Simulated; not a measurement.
# Charge state −1 of F_O in Al2O3 (R-3c)

One charge state (−1) of a substitutional impurity in Al2O3 (R-3c), run in a cell of 80 host atoms with 1 O taken out and 1 F put in.

Calculated with an electronic-structure code; plane-wave PAW DFT, PBEsol; relaxation and single points of a defect supercell at fixed charge in a uniform background.

## 1. Starting point

The cell holds 80 atoms: 32 Al, 47 O and 1 F. Its edges and angles: a = 10.278 Å, b = 10.278 Å, c = 10.278 Å, α = 55.3°, β = 55.3°, γ = 55.3°. It derives from Al2O3 (space group R-3c). Nearest the centre at fractional (0.625, 0.278, 0.472): F49 at 0.00 Å, Al2 at 1.86 Å, Al41 at 1.86 Å, Al53 at 1.97 Å, Al54 at 1.97 Å, O16 at 2.53 Å, O80 at 2.53 Å, O58 at 2.62 Å. The cell carries charge −1.

As a file:

```xyz
80
Lattice="4.7733 2.7559 8.6752 -4.7733 2.7559 8.6752 0.0000 -5.5117 8.6752" Properties=species:S:1:pos:R:3 pbc="T T T"
Al    0.0000    0.0000    8.4317
Al    0.0000    0.0000   11.0876
Al    0.0000    0.0000    1.9253
Al    0.0000    0.0000    4.5811
O     0.9268   -1.3779    5.4220
O     1.6567    0.1137    7.5908
O    -1.6567   -0.1137    5.4220
O     0.7299    1.4916    5.4220
O    -0.7299   -1.4916    7.5908
O    -0.9268    1.3779    7.5908
Al    0.0000   -2.7559   12.7694
Al    0.0000   -2.7559   15.4252
Al    0.0000   -2.7559    6.2629
Al    0.0000   -2.7559    8.9188
O     0.9268   -4.1338    9.7597
O     1.6567   -2.6422   11.9285
O    -1.6567   -2.8696    9.7597
O     0.7299   -1.2642    9.7597
O    -0.7299   -4.2475   11.9285
O    -0.9268   -1.3779   11.9285
Al   -2.3867    1.3779   12.7694
Al   -2.3867    1.3779   15.4252
Al   -2.3867    1.3779    6.2629
Al   -2.3867    1.3779    8.9188
O    -1.4598    0.0000    9.7597
O    -0.7299    1.4916   11.9285
O    -4.0434    1.2642    9.7597
O    -1.6567    2.8696    9.7597
O    -3.1166   -0.1137   11.9285
O    -3.3135    2.7559   11.9285
Al   -2.3867   -1.3779   17.1070
Al   -2.3867   -1.3779   19.7628
Al   -2.3867   -1.3779   10.6005
Al   -2.3867   -1.3779   13.2564
O    -1.4598   -2.7559   14.0973
O    -0.7299   -1.2642   16.2661
O    -4.0434   -1.4916   14.0973
O    -1.6567    0.1137   14.0973
O    -3.1166   -2.8696   16.2661
O    -3.3135    0.0000   16.2661
Al    2.3867    1.3779   12.7694
Al    2.3867    1.3779   15.4252
Al    2.3867    1.3779    6.2629
Al    2.3867    1.3779    8.9188
O     3.3135    0.0000    9.7597
O     4.0434    1.4916   11.9285
O     0.7299    1.2642    9.7597
O     3.1166    2.8696    9.7597
F     1.6567   -0.1137   11.9285
O     1.4598    2.7559   11.9285
Al    2.3867   -1.3779   17.1070
Al    2.3867   -1.3779   19.7628
Al    2.3867   -1.3779   10.6005
Al    2.3867   -1.3779   13.2564
O     3.3135   -2.7559   14.0973
O     4.0434   -1.2642   16.2661
O     0.7299   -1.4916   14.0973
O     3.1166    0.1137   14.0973
O     1.6567   -2.8696   16.2661
O     1.4598    0.0000   16.2661
Al    0.0000    2.7559   17.1070
Al    0.0000    2.7559   19.7628
Al    0.0000    2.7559   10.6005
Al    0.0000    2.7559   13.2564
O     0.9268    1.3779   14.0973
O     1.6567    2.8696   16.2661
O    -1.6567    2.6422   14.0973
O     0.7299    4.2475   14.0973
O    -0.7299    1.2642   16.2661
O    -0.9268    4.1338   16.2661
Al    0.0000    0.0000   21.4446
Al    0.0000    0.0000   24.1004
Al    0.0000    0.0000   14.9382
Al    0.0000    0.0000   17.5940
O     0.9268   -1.3779   18.4349
O     1.6567    0.1137   20.6037
O    -1.6567   -0.1137   18.4349
O     0.7299    1.4916   18.4349
O    -0.7299   -1.4916   20.6037
O    -0.9268    1.3779   20.6037
```

Known beforehand: the electronic dielectric constant, (3.29, 3.29, 3.26), and the static one, (9.66, 9.66, 11.75), from a response run on this crystal (DFPT, PBEsol) at that run's own cell.

The cell's shortest repeat is 9.5 Å.

## 2. Relaxation, PBEsol

Random displacements of about 0.05 Å break the site symmetry at the start, so that the relaxation can reach a distorted minimum if there is one. Forces are taken at one point at (¼, ¼, ¼). The cell holds 1 electron more than the neutral one, with a uniform background that keeps it neutral on the whole.

Contents of qm1.relax/input.yaml:

```yaml
crystal:
  lattice:
    - [2.38665266, 1.37793456, 4.33762254]
    - [-2.38665266, 1.37793456, 4.33762254]
    - [0.0, -2.75586912, 4.33762254]
  atoms:
    - { symbol: Al, position: [0.6479532, 0.6479532, 0.6479532] }
    - { symbol: Al, position: [0.8520468, 0.8520468, 0.8520468] }
    - { symbol: Al, position: [0.1479532, 0.1479532, 0.1479532] }
    - { symbol: Al, position: [0.3520468, 0.3520468, 0.3520468] }
    - { symbol: O, position: [0.44416831, 0.05583169, 0.75] }
    - { symbol: O, position: [0.94416831, 0.25, 0.55583169] }
    - { symbol: O, position: [0.05583169, 0.75, 0.44416831] }
    - { symbol: O, position: [0.75, 0.44416831, 0.05583169] }
    - { symbol: O, position: [0.25, 0.55583169, 0.94416831] }
    - { symbol: O, position: [0.55583169, 0.94416831, 0.25] }
  supercell: [2, 2, 2]
  defects: [{ substitution: { at: 48, symbol: F } }]
total_charge: -1
basis:
  ecutwfc: 420
  xc_grid: 2
hamiltonian:
  xc: pbesol
  pseudopotentials: { kind: paw, paw: { folder: soft_1 }, xc_functional: pbe }
kpoints:
  mp_grid: { grid: [1, 1, 1], shift: [0.25, 0.25, 0.25] }
scf:
  occupations: { method: fixed }
  max_iter: 100
output:
  forces: true
  charged_corrections: { epsilon: [3.29, 3.29, 3.26], static_epsilon: [9.66, 9.66, 11.75] }
relax:
  f_tol: 0.02
  max_steps: 80
  random_displacement: { amplitude: 0.05, seed: 6392 }
checkpoint:
  write: "../qm1.relax.run"
  compress: false
  write_wavefunctions: true
  write_every: 100000
```

Started as:

```
$ dft run input.yaml --threads 4 --pin off --max-ram 7536MiB --backend cpu --events-out ev --progress --plain --runs-dir out
```

Numbers of over 12 decimals in the logs are rounded to 6 here.

Log:

```text
[... repeated set-up lines and file paths are left out, and long positions are rounded to six places ...]
Engine: dft, x86_64-unknown-linux-gnu
Pseudopotentials: kind: paw
Pseudopotential: Al, paw, valence charge 3, recommended cutoff 420 eV (normal), soft_1/Al.paw
Pseudopotential: O, paw, valence charge 6, recommended cutoff 420 eV (normal), soft_1/O.paw
Pseudopotential: F, paw, valence charge 7, recommended cutoff 420 eV (normal), soft_1/F.paw
Functional definition: PBEsol
  exchange = pbesol_x
  correlation = pbesol_c
Crystal: 80 atoms, lattice volume = 684.717 Å³
Basis set: ecut = 420 eV, 13355 PW (Γ), exchange–correlation on 144×144×144 points (8 copies of the dense FFT grid, shifted against one another)
Bands: 273, of which v1, the nominal top of the filled ones, is band 193 counted from 1 (192 counted from 0)
Symmetry: 1 space group operations
k-points: 1
Non-local potential: Al, projectors of the file, l = 0: 2, l = 1: 2, l = 2: 1
Non-local potential: O, projectors of the file, l = 0: 2, l = 1: 2, l = 2: 1
Non-local potential: F, projectors of the file, l = 0: 2, l = 1: 2, l = 2: 1
PAW form: soft (Blöchl's): semilocal exchange-correlation on the pseudo side does not see the compensation charge
PAW frozen core: Al, regenerated for the run's functional, and the local potential with it (the file was generated under x = pbe(κ = 0.804, μ = 0.219515), c = pbe(β = 0.066725))
PAW frozen core: O, regenerated for the run's functional, and the local potential with it (the file was generated under x = pbe(κ = 0.804, μ = 0.219515), c = pbe(β = 0.066725))
PAW frozen core: F, regenerated for the run's functional, and the local potential with it (the file was generated under x = pbe(κ = 0.804, μ = 0.219515), c = pbe(β = 0.066725))
PAW one-centre angular grid: Al, 110 points (default); XC on 64 Gauss nodes
PAW one-centre angular grid: O, 110 points (default); XC on 64 Gauss nodes
PAW one-centre angular grid: F, 110 points (default); XC on 64 Gauss nodes
Initial density: superposition of atomic densities (chi_scale 0.1, normalization cell, long waves kept (reshape's long-wave potential 0.31 eV rms))
Initial wavefunctions: pseudopotential atomic-orbital guess
Functional: x = pbesol(κ = 0.804, μ = 0.123457), c = pbesol(β = 0.046)
SCF iter   1: F=—  HF=-44080.358693 eV  |F-HF|=—  |Δ(HF+E_count)|=         —  Δρ=1.21e-1  dr2=1.04e2  ethr=3.10e-3  ⟨swp⟩=5.0  Hψ=826  notcnv=0  defer=77
preconditioner: auto → Resta (q_TF=auto, 2.480 Å⁻¹)  ε∞=3.3  [insulator: Δε(μ)=1.435 eV  Ē_g=18.296 eV  n_scr=174 (ndim 8)  ℏωp=27.9 eV  f_vac=0.000  ε∞_Penn≈3.3]
SCF iter   2: F=—  HF=-44052.748341 eV  |F-HF|=—  |Δ(HF+E_count)|=    2.76e1  Δρ=4.46e-2  dr2=7.77e0  ethr=3.10e-3  ⟨swp⟩=4.0  Hψ=634  notcnv=0  defer=75
SCF iter   3: F=—  HF=-44050.881132 eV  |F-HF|=—  |Δ(HF+E_count)|=    1.87e0  Δρ=2.12e-2  dr2=2.04e0  ethr=2.01e-3  ⟨swp⟩=2.0  Hψ=476  notcnv=0  defer=78
SCF iter   4: F=—  HF=-44050.440954 eV  |F-HF|=—  |Δ(HF+E_count)|=   4.40e-1  Δρ=6.79e-3  dr2=2.01e-1  ethr=5.30e-4  ⟨swp⟩=4.0  Hψ=434  notcnv=0  defer=78
SCF iter   5: F=—  HF=-44050.397419 eV  |F-HF|=—  |Δ(HF+E_count)|=   4.35e-2  Δρ=1.25e-3  dr2=8.49e-3  ethr=5.21e-5  ⟨swp⟩=3.0  Hψ=395  notcnv=0  defer=78
SCF iter   6: F=—  HF=-44050.400230 eV  |F-HF|=—  |Δ(HF+E_count)|=   2.81e-3  Δρ=2.85e-4  dr2=4.51e-4  ethr=2.20e-6  ⟨swp⟩=2.0  Hψ=468  notcnv=0  defer=78
SCF iter   7: F=—  HF=-44050.400513 eV  |F-HF|=—  |Δ(HF+E_count)|=   2.83e-4  Δρ=1.71e-4  dr2=1.74e-4  ethr=1.17e-7  ⟨swp⟩=2.0  Hψ=367  notcnv=0  defer=78
SCF iter   8: F=—  HF=-44050.400487 eV  |F-HF|=—  |Δ(HF+E_count)|=   2.60e-5  Δρ=4.27e-5  dr2=1.31e-5  ethr=4.51e-8  ⟨swp⟩=2.0  Hψ=367  notcnv=0  defer=78
SCF iter   9: F=-44050.400487 eV  HF=-44050.400487 eV  |F-HF|=4.03e-7  |Δ(HF+E_count)|=   2.03e-8  Δρ=1.18e-5  dr2=1.15e-6  ethr=2.59e-9  ⟨swp⟩=4.0  Hψ=771  notcnv=0
SCF 1 converged in 9 iterations: F = -44050.400487 eV  dr2 = 1.15e-6
  greatest PAW one-centre occupation: 0.938 electrons in one spin orbital (limit 2), on the F atom at site 48 (counted from 0), in its partial waves of l = 0
relax step   1: F+E_penalty+E_count = -44050.40048676 eV  Δ(F+E_penalty+E_count) = +0.000e0 eV  max|allowed force component| = 2.588e0 eV/Å  Δτ_max = 0.0000 Å  (9 SCF iters, dr2 threshold 1.00e-5 eV, accepted)
[... the SCF cycles and remarks between the steps are left out from here to the last step ...]
relax step   2: F+E_penalty+E_count = -44051.88609538 eV  Δ(F+E_penalty+E_count) = -1.486e0 eV  max|allowed force component| = 1.618e0 eV/Å  Δτ_max = 0.0612 Å  (5 SCF iters, dr2 threshold 1.00e-4 eV, accepted)
relax step   3: F+E_penalty+E_count = -44052.78629275 eV  Δ(F+E_penalty+E_count) = -9.002e-1 eV  max|allowed force component| = 9.316e-2 eV/Å  Δτ_max = 0.1041 Å  (5 SCF iters, dr2 threshold 1.00e-4 eV, accepted)
relax step   4: F+E_penalty+E_count = -44052.79012006 eV  Δ(F+E_penalty+E_count) = -3.827e-3 eV  max|allowed force component| = 2.160e-2 eV/Å  Δτ_max = 0.0219 Å  (5 SCF iters, dr2 threshold 5.42e-7 eV, accepted)
SCF iter   1: F=—  HF=-44052.789798 eV  |F-HF|=—  |Δ(HF+E_count)|=         —  Δρ=1.24e-4  dr2=8.02e-5  ethr=2.77e-7  ⟨swp⟩=5.0  Hψ=536  notcnv=0  defer=78
SCF iter   2: F=—  HF=-44052.790272 eV  |F-HF|=—  |Δ(HF+E_count)|=   4.74e-4  Δρ=6.18e-5  dr2=1.93e-5  ethr=2.08e-8  ⟨swp⟩=2.0  Hψ=474  notcnv=0  defer=74
SCF iter   3: F=—  HF=-44052.790267 eV  |F-HF|=—  |Δ(HF+E_count)|=   4.50e-6  Δρ=2.20e-5  dr2=2.00e-6  ethr=5.01e-9  ⟨swp⟩=2.0  Hψ=395  notcnv=0  defer=74
SCF iter   4: F=—  HF=-44052.790267 eV  |F-HF|=—  |Δ(HF+E_count)|=   4.44e-7  Δρ=4.91e-6  dr2=1.17e-7  ethr=5.19e-10  ⟨swp⟩=2.0  Hψ=395  notcnv=0  defer=74
SCF iter   5: F=-44052.790267 eV  HF=-44052.790267 eV  |F-HF|=2.34e-9  |Δ(HF+E_count)|=   7.05e-9  Δρ=1.02e-6  dr2=5.75e-9  ethr=2.59e-11  ⟨swp⟩=4.0  Hψ=808  notcnv=0
SCF 5 converged in 5 iterations: F = -44052.790267 eV  dr2 = 5.75e-9
relax step   5: F+E_penalty+E_count = -44052.79026668 eV  Δ(F+E_penalty+E_count) = -1.466e-4 eV  max|allowed force component| = 1.627e-3 eV/Å  Δτ_max = 0.0030 Å  (5 SCF iters, accepted)
NSCF: frozen V_eff on 1 k-points
the band table was solved once a step of the walk had ended and its energy, with any forces and stress, was formed, with the checks that follow a solve (1405 applications of the Hamiltonian). They found nothing against the state; [...]
SCF converged after 5 iterations
Free energy (F): -44052.790267 eV
Harris-Foulkes:  -44052.790267 eV  (|F-HF|=2.34e-9)
Internal energy: -44052.790267 eV  (E = F + TS)
E sigma→0 (E₀):  -44052.790267 eV
Fermi energy:    13.660204 eV
--- Per-component energies (eV) ---
  E_band       = 446.621380
  E_kinetic    = 9152.432494
  E_local      = -15933.535316  (includes V_loc(G=0)·N_el)
  E_nonlocal   = 2866.857637
  E_hartree    = 6030.130465
  E_xc         = -4702.137481
  E_vxc        = -5443.464028  (∫ρ·V_xc dr)
  E_paw        = -22220.592711  (= ΣΔE_a)
  E_vpaw       = -2255.967353  (= ΣTr[D̂ρ^β])
  E_aug_tail   = 0.037810  (compensation charges beyond the density's cutoff)
  E_ewald      = -19248.296590
  E_core_change = 2.313425  (= ΣΔE_core)
  E_smearing   = -0.000000  (= −TS)
  E_closure    = -0.000000  (closes the sum)
  E_deformation_potential = -18.546016  (in the stress; not in F)
  Σ components = -44052.790267   (vs F -44052.790267, Δ=0.00e0)
--- Forces (eV/Å), atoms counted from 1 ---
  atom   1  Al    -0.00005398     0.00038894     0.00015999
  atom   2  Al     0.00039427    -0.00042776     0.00019436
  [... 13 atoms left out ...]
  atom  16  O      0.00018946    -0.00054421    -0.00012743
  [... 1 atom left out ...]
  atom  18  O      0.00032712     0.00005670     0.00040021
  [... 22 atoms left out ...]
  atom  41  Al    -0.00009950     0.00004230     0.00006274
  [... 3 atoms left out ...]
  atom  45  O      0.00032232    -0.00053814    -0.00055724
  [... 3 atoms left out ...]
  atom  49  F     -0.00126331     0.00162649    -0.00011981
  [... 3 atoms left out ...]
  atom  53  Al     0.00008073    -0.00082370    -0.00000820
  atom  54  Al    -0.00005212    -0.00068600    -0.00041099
  [... 3 atoms left out ...]
  atom  58  O     -0.00063621    -0.00045188    -0.00058128
  [... 21 atoms left out ...]
  atom  80  O      0.00041192    -0.00007772     0.00024249
  max |Σ_I F_I| component: 1.19e-5 eV/Å
--- Charged-cell corrections in eV (Makov–Payne, q = -1.000 e, ε = [9.660, 9.660, 11.750]) ---
  F (periodic)     = -44052.790267  (uncorrected; the corrections below are reported, never added to it)
  E_corr1          = +0.228800  (monopole, q²α_M/2ε̄L, of the cell on which ε is isotropic)
  F Makov-Payne    = -44052.561467  (F + E_corr1; no measured alignment; for a localised charge, not one spread in a band: unchecked)
  no potential alignment in this run, which stands beside a crystal: run the host's input off dft write-host-input, and read the two finished runs by dft place-levels (neither reads a slab, a wire or a sheet, whose cell leaves a vacuum)
--- Band table (eV) ---
  k-point 0: bands = ["-16.3163", "-11.5121", "-11.0051", "-10.6116", [... 265 left out ...] "20.4842", "20.5297", "20.6339", "20.6424"]
--- Relaxed structure (5 steps of the walk, 5 accepted, 0 SCFs on fresh bases) ---
  F+E_penalty+E_count = -44052.79026668 eV   max|allowed force component| = 1.627e-3 eV/Å
  atoms:
    - { symbol: Al, position: [0.322734, 0.322213, 0.322287] }
    - { symbol: Al, position: [0.411789, 0.435665, 0.421629] }
    [... 13 atoms left out ...]
    - { symbol: O, position: [0.475258, 0.126088, 0.772329] }
    [... 1 atom left out ...]
    - { symbol: O, position: [0.375944, 0.222807, 0.527202] }
    [... 22 atoms left out ...]
    - { symbol: Al, position: [0.837918, 0.328051, 0.314033] }
    [... 3 atoms left out ...]
    - { symbol: O, position: [0.719913, 0.030455, 0.376730] }
    [... 3 atoms left out ...]
    - { symbol: F, position: [0.624859, 0.292443, 0.457240] }
    [... 3 atoms left out ...]
    - { symbol: Al, position: [0.569327, 0.062883, 0.580426] }
    - { symbol: Al, position: [0.680392, 0.169258, 0.686809] }
    [... 3 atoms left out ...]
    - { symbol: O, position: [0.873774, 0.222481, 0.526884] }
    [... 21 atoms left out ...]
    - { symbol: O, position: [0.774450, 0.977356, 0.623605] }
```

The job ended after 57 s (4 threads of Intel Xeon Platinum 8175M at 2.50GHz (Skylake/Cascade Lake), shared host; peak memory 1.5 GiB).

Relaxation path:

```
step  energy less that of the first step (eV)  largest force component (eV/Å)
   1                                   0.0000                          2.5879
   2                                  -1.4856                          1.6175
   3                                  -2.3858                          0.0932
   4                                  -2.3896                          0.0216
   5                                  -2.3898                          0.0016
```

The atoms that moved most (Å, from the sites as typed, ahead of the random displacement, the mean shift of all atoms taken out):

```
atom      dx      dy      dz  length
 F49  -0.071   0.123   0.000   0.142
 Al2  -0.115   0.013  -0.074   0.137
Al41   0.046   0.106   0.074   0.137
Al54   0.052  -0.065   0.077   0.113
Al53   0.030  -0.078  -0.077   0.113
 O55   0.025  -0.037   0.019   0.049
 O77   0.019  -0.040  -0.019   0.049
 O16   0.009   0.044  -0.008   0.045
```

The largest force component ends at 0.0016 eV/Å, within the tolerance of 0.02 eV/Å. The energy fell by 2.39 eV, counted from the randomly displaced start.

Neighbours of F49 at the end:

```
atom  distance (Å)
Al41         1.931
 Al2         1.931
Al53         2.193
Al54         2.193
 O80         2.609
 O16         2.609
 O18         2.642
 O58         2.642
 O65         2.653
 O47         2.654
```

[end of part 1 of 2]

[Logs are printed without paths, hosts, clocks, repeated set-up lines and the standing remarks that a program may print on its own settings, such as how far it seeks lower states.]

[Hosts, paths, dates, database ids (printed as entryN), source tags and the programs' standing remarks are cut or masked in the printed files.]

[A defect's name tells the site on which it was built; relaxed atoms can leave that site.]

[For some hosts the program warned that the k-mesh of the response run may be too coarse for force constants and the static dielectric constant; such warnings are not shown here.]
